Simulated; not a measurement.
# S_Cd in CdS (P6_3mc), charge −2, part 2 of 2

Aim: the structure, spin and electronic states of S_Cd in CdS (P6_3mc) with charge −2. The model is a cell of 72 host atoms with 1 Cd taken out and 1 S put in.

Plane-wave PAW DFT, r2SCAN; relaxation and single points of a defect supercell at fixed charge in a uniform background.

So far: Set-up; Relaxation, r2SCAN.

## (3) Single point on the relaxed structure

Level of this step: plane-wave PAW DFT, r2SCAN; single point of a charged defect supercell on the structure relaxed with r2SCAN; PAW set soft_1.

The relaxed structure is kept and the sampling changed to a 2×2×2 shifted mesh. This run also reports how far each state near the gap is spread, and the spin density at the nuclei.

The sampling is now a 2×2×2 shifted mesh.

Input file qm2_M2.point/input.yaml:

```yaml
crystal:
  checkpoint: "../qm2_M2.relax.run"
  host: checkpoint
total_charge: -2
basis:
  ecutwfc: 500
  xc_grid: 2
hamiltonian:
  xc: r2scan
  pseudopotentials: { kind: paw, paw: { folder: soft_1 } }
kpoints:
  mp_grid: { grid: [2, 2, 2], shift: [0.5, 0.5, 0.5] }
magnetization:
  spin_polarized: true
  initial_magnetization: 2
  spin_locking: { lock_magnetization: hard }
scf:
  occupations: { method: fermi_dirac, width: 0.01 }
  max_iter: 80
output:
  forces: true
  eigenvalues: true
  charged_corrections:
    epsilon: [6.29, 6.29, 6.38]
    static_epsilon: [9.82, 9.82, 10.49]
    defect_position: [0.444444, 0.555556, 0.500053]
  eigenstates: { localisation: true }
  populations: true
  efg: {}
checkpoint:
  read: "../qm2_M2.relax.run"
  write: "../qm2_M2.point.run"
  compress: false
  write_wavefunctions: false
  write_every: 100000
```

On the command line:

```sh
> dft run input.yaml --threads 6 --pin off --max-ram 37683MiB --backend cuda --events-out ev --progress --plain --runs-dir out
```

Numbers of over 12 decimals in the logs are rounded to 6 here.

Log:

```text
[...]
crystal.checkpoint: the structure is that of <dir>, a `relax` run, at its step 20: its result, under r2scan at a charge of -2 e; 72 atoms read, 0 with a starting moment; crystal.structure_sha256 for this input is
Cd: output.efg is read without spin–orbit coupling, which moves field gradients at and beside such atoms by some per cent and up to a factor of two; PAW files take it under magnetization.noncollinear and magnetization.spin_orbit
[...]
concurrent solve slots: 4 of 6 are kept, ahead of what memory takes: no pass of the eigensolver takes more rounds on 4
[...]
GPU FFT provider: cuFFT
GPU libraries: cuBLAS 13.8.2, cuFFT 12.4.0, cuSOLVER 12.3.4
Crystal: 72 atoms, lattice volume = 1829.072 Å³
Basis set: ecut = 500 eV, 46549 PW (Γ), exchange–correlation on 192×192×200 points (8 copies of the dense FFT grid, shifted against one another)
Bands: 556, of which v1, the nominal top of the filled ones, is band 462 counted from 1 (461 counted from 0)
Symmetry: 1 space group operations
[...]
k-points: 4 of 8 (time reversal used)
[...]
Stability of the state it starts from, as read at its close in the collinear treatment: not read, because the mixer in use, unlike msr1, does not test its closes by its own steps (another_mixer); its run was given moments
Starting moments: Σ|m| = 2 μB on 72 of 72 sites; this step starts from the density that it was given
[...]
GPU buffer pool allocated for 921600 grid points (all kernels)
[...]
SCF iter  10: F=-322942.024814 eV  HF=-322942.024814 eV  |F-HF|=1.56e-8  |Δ(HF+E_count)|=   7.08e-8  Δρ=7.13e-7 (↑7.13e-7 ↓6.08e-7)  dr2=3.01e-8  dr2_τ=2.13e-10  dr2_m=5.32e-10  M=2.000 μB ∫|m|=2.191 μB  ethr=1.07e-11  ⟨swp⟩=5.1  Hψ=15279  notcnv=0
SCF 1 converged in 10 iterations: F = -322942.024814 eV  dr2 = 3.01e-8
[...]
this state was not tested for a lower state beside it, because the mixer in use, unlike msr1, does not test its closes by its own steps (another_mixer; see scf.mixing.algorithm and scf.lower_state_search)
SCF converged after 10 iterations
Magnetization: 2.0000 μB (463.0000 up, 461.0000 down)
Absolute magnetization: 2.1943 μB (∫|ρ↑−ρ↓|, with the PAW one-centre terms)
[...]
Per-site moments (μB) at R_I (Å): [(6.793841039799761e-6, 1.048105), (0.000276366, 1.033163), (0.00100287, 1.042212), [... 69 left out ...]
Free energy (F): -322942.024814 eV
[...]
Internal energy: -322942.024814 eV  (E = F + TS)
E sigma→0 (E₀):  -322942.024814 eV
Fermi energy:    7.726659 (↑ 7.829012, ↓ 7.687231) eV
[...]
--- Forces (eV/Å), atoms counted from 1 ---
  atom   1  Cd    -0.01605332     0.00967534     0.01242884
  atom   2  Cd     0.00994408    -0.00717005     0.00512265
  [... 6 atoms left out ...]
  atom   9  Cd    -0.02102321     0.00449259     0.01411716
  [... 1 atom left out ...]
  atom  11  S      0.00077835    -0.04004294     0.01302966
  [... 2 atoms left out ...]
  atom  14  Cd     0.01616742    -0.01015385     0.01679697
  [... 15 atoms left out ...]
  atom  30  Cd     0.01263678    -0.01221189     0.01502219
  [... 4 atoms left out ...]
  atom  35  S     -0.01618872     0.00571106    -0.00972424
  [... 2 atoms left out ...]
  atom  38  S      0.00734081    -0.01192792    -0.02535491
  [... 1 atom left out ...]
  atom  40  S     -0.00014118     0.00851671     0.05272048
  [... 2 atoms left out ...]
  atom  43  S      0.02913949     0.02902552    -0.00147249
  [... 18 atoms left out ...]
  atom  62  Cd     0.01553961    -0.00514415     0.02021133
  [... 7 atoms left out ...]
  atom  70  Cd     0.00472965    -0.01138290     0.00638863
  [... 2 atoms left out ...]
  max |Σ_I F_I| component: 3.39e-3 eV/Å
--- PAW observables at the nuclei: V_zz in 10²¹ V/m², potentials from the cell's mean, atoms counted from 1 ---
  [... 16 lines on atoms farther from the defect left out ...]
  atom   9  Cd V_zz =    -7.140145   η = 0.3574   by run symmetry: allowed
            electrostatic potential = -7704.099941 V   contact ρ = 1092709.796594 e/Å³   contact ρ_s (e/Å³): all electrons -0.002460, valence -0.002494
  [... 2 lines on atoms farther from the defect left out ...]
  atom  11  S  V_zz =    -6.154652   η = 0.0928   by run symmetry: allowed
[...]
atom  14  Cd V_zz =    -7.939205   η = 0.5542   by run symmetry: allowed
[...]
atom  30  Cd V_zz =    -4.410998   η = 0.7091   by run symmetry: allowed
[...]
atom  35  S  V_zz =    -6.055592   η = 0.5452   by run symmetry: allowed
[...]
atom  38  S  V_zz =   -20.181645   η = 0.0823   by run symmetry: allowed
[...]
atom  40  S  V_zz =    -7.068523   η = 0.0481   by run symmetry: allowed
[...]
atom  43  S  V_zz =    -6.765641   η = 0.4884   by run symmetry: allowed
[...]
atom  62  Cd V_zz =    -4.854984   η = 0.4321   by run symmetry: allowed
[...]
atom  70  Cd V_zz =    -4.443475   η = 0.2518   by run symmetry: allowed
[...]
F Makov-Payne    = n/a  (the rows are of the electrons' constant alone; dft place-levels tells what screens the charge)
[...]
--- Band table (eV; the first three rows and the last of 8) ---
[...]
[... further k-points left out ...]
--- Löwdin populations: 72 sites ---
  site symbol       q [e]    m [muB]
     0     Cd     18.7091    -0.0000
     1     Cd     18.7059     0.0004
  [... 6 atoms left out ...]
     8     Cd     18.7197     0.0000
  [... 1 atom left out ...]
    10      S      7.0500     0.0005
  [... 2 atoms left out ...]
    13     Cd     18.7172    -0.0001
  [... 15 atoms left out ...]
    29     Cd     18.7055     0.0044
  [... 4 atoms left out ...]
    34      S      6.9424     0.2746
  [... 2 atoms left out ...]
    37      S      6.4631     1.2223
  [... 1 atom left out ...]
    39      S      7.0896     0.0705
  [... 2 atoms left out ...]
    42      S      6.9457     0.2874
  [... 18 atoms left out ...]
    61     Cd     18.6968    -0.0033
  [... 7 atoms left out ...]
    69     Cd     18.6957    -0.0041
  [... 2 atoms left out ...]
  spilling = 0.007230 (of n_electrons = 924.000000)
```

Wall time 43 s (1 × NVIDIA H100 80GB HBM3 with 6 threads of AMD EPYC 7R13 (Zen 3), shared host); peak memory 5.9 GiB; 3.4 min of CPU time.

The column dr2 measures how far the density is from self-consistency, as an energy; F and HF (Harris–Foulkes) agree once it is small.

Under r2SCAN at a 2×2×2 shifted mesh the largest force component on this structure is 0.05 eV/Å.

From eigenstates.tsv, first k-point; energies on the run's zero. The participation number counts the atoms that a state is spread over, of 72; bands count from 0.

```
spin  band  energy (eV)  occupation  participation  largest share on  share
down   455        5.861        1.00           35.0               S15   0.07
down   456        5.928        1.00           34.8               S11   0.07
down   457        5.973        1.00           34.6               S39   0.08
down   458        6.072        1.00           22.3               S11   0.11
down   459        6.219        1.00           10.6               S40   0.20
down   460        7.090        1.00            3.6               S38   0.51
down   461        8.365        0.00            4.2               S38   0.46
down   462        8.495        0.00            3.7               S38   0.48
down   463        8.952        0.00           68.0               S38   0.03
down   464        9.490        0.00           57.2              Cd50   0.03
down   465        9.606        0.00           61.2              Cd66   0.03
  up   457        5.940        1.00           41.6               S39   0.07
  up   458        6.003        1.00           32.5               S40   0.09
  up   459        6.131        1.00            9.0               S11   0.29
  up   460        6.755        1.00            4.5               S38   0.44
  up   461        7.056        1.00            4.7               S38   0.39
  up   462        7.166        1.00            4.6               S38   0.38
  up   463        8.923        0.00           68.7               Cd5   0.02
  up   464        9.463        0.00           56.5              Cd50   0.03
  up   465        9.584        0.00           60.1              Cd66   0.03
  up   466        9.736        0.00           64.0               Cd1   0.03
  up   467       10.012        0.00           58.9              Cd29   0.04
```

Under r2SCAN at the first k-point of a 2×2×2 shifted mesh, the highest filled state is spin up, spread over 5 of 72 atoms, and the lowest empty one, 1.20 eV above it, is spin down, spread over 4 of 72 atoms.

Valence electrons by atom (Löwdin), nearest atoms first, with the excess over far atoms of the same element, which can also hold differences between inequivalent host sites (the log counts sites from 0):

```csv
atom,distance from the centre (Å),electrons,excess
S38,1.48,6.463,-0.667
S11,2.39,7.050,-0.080
S35,2.69,6.942,-0.188
S43,2.71,6.946,-0.184
S40,3.49,7.090,-0.041
Cd70,3.91,18.696,-0.012
Cd62,4.01,18.697,-0.011
Cd9,4.04,18.720,0.012
```

The largest moments in the atoms' spheres: S38 0.95, S43 0.21, S35 0.20, S40 0.06, S27 0.02, S72 0.01 μB.

Isotropic hyperfine couplings from the contact spin densities (Fermi contact term with core polarisation, no dipolar part), the largest:

| atom | isotope | distance from the centre (Å) | contact spin density (e/Å³) | A (MHz) |
| --- | --- | --- | --- | --- |
| S35 | 33S | 2.69 | 2.50 | 63.6 |
| S43 | 33S | 2.71 | 2.50 | 63.5 |
| Cd33 | 111Cd | 4.23 | 0.831 | -58.6 |
| Cd41 | 111Cd | 4.24 | 0.822 | -58.0 |
| Cd70 | 111Cd | 3.91 | -0.723 | 51.0 |
| S38 | 33S | 1.48 | 1.90 | 48.5 |
| Cd62 | 111Cd | 4.01 | -0.528 | 37.2 |
| Cd45 | 111Cd | 4.13 | -0.390 | 27.5 |
| Cd30 | 111Cd | 4.09 | 0.382 | -27.0 |
| Cd37 | 111Cd | 4.13 | -0.349 | 24.6 |

From the caveats of place-levels on the r2SCAN run of this state at a 2×2×2 shifted mesh, each cut to its opening words:

- charge −2 (2 μB): it parts from the run that its charge is read beside by 2 carriers, of which the mean alone is read, by the spins about the atoms: that is narrow, but one of [...]
- charge −2 (2 μB): its alignment with the host at atomic sites is doubtful: the mean over the far sites moves by +0.0892 eV from their farther parts to their nearer, more than [...]
- charge −2 (2 μB): the far atoms show a dipole or second moment of the defect's charge, for which the correction takes or leaves out 0.068 eV: further moments aren't read, and [...]
- charge −2 (2 μB): flagged: stability check not made

## (4) Outcome

| Item | Value |
| --- | --- |
| charge | −2 |
| total moment | 2.00 μB, locked in the input |
| energy over the lowest state of this charge, uncorrected | 1.37 eV |
| energy gained in the first finished relaxation of this state as set up | 2.50 eV, from the randomly displaced start |
| largest displacement from the ideal sites | 1.48 Å |
| neighbours of S38 | S 2.76, S 2.76, Cd 2.86, Cd 3.02, S 3.21, Cd 3.41, Cd 3.46 Å |
| correction by place-levels, image charge and alignment (r2SCAN) | 0.85 eV |
| move of S38 off its site | 1.48 Å |
| highest filled state at the first k-point | spin up, spread over 5 of 72 atoms |
| lowest empty state at the first k-point | 1.20 eV above it, spin down, spread over 4 of 72 atoms |
| largest moment in an atom's sphere | 0.95 μB on S38 |
| largest contact hyperfine coupling | 64 MHz (33S, S35) |

At charge −2 the cell relaxes by 2.50 eV from its start (a figure that depends in part on that start) in its first finished relaxation; after the last one (r2SCAN) atoms stand up to 1.48 Å from the ideal sites; at the first k-point the highest filled state is spread over 5 of 72 atoms and the lowest empty one lies 1.20 eV above it. place-levels (r2SCAN) holds charge −2 at 0 μB (lowest) and 2 μB (1.34 eV over the lowest), and puts (−1/−2) at 1.45 eV (no change of the lowest state) above the valence top, with a gap of 1.63 eV. Another run of this charge, with another spin or start, lies 1.37 eV lower under r2SCAN at a 2×2×2 shifted mesh, so this is not the ground state. The energy fell by 2.501 eV from the randomly displaced start; against the sites as typed, S38 ends farthest off, by 1.48 Å, once the mean shift is taken out. S38 ends 1.48 Å from where it was put, so the defect's name tells the start alone. What this leaves open: r2SCAN makes the gap too small and tends to spread out bound carriers; spin–orbit coupling, which can matter with heavy atoms, is left out.

[Logs are printed without paths, hosts, clocks, repeated set-up lines and the standing remarks that a program may print on its own settings, such as how far it seeks lower states.]

[Hosts, paths, dates, database ids (printed as entryN), source tags and the programs' standing remarks are cut or masked in the printed files.]

[A defect's name tells the site on which it was built; relaxed atoms can leave that site.]

[For some hosts the program warned that the k-mesh of the response run may be too coarse for force constants and the static dielectric constant; such warnings are not shown here.]
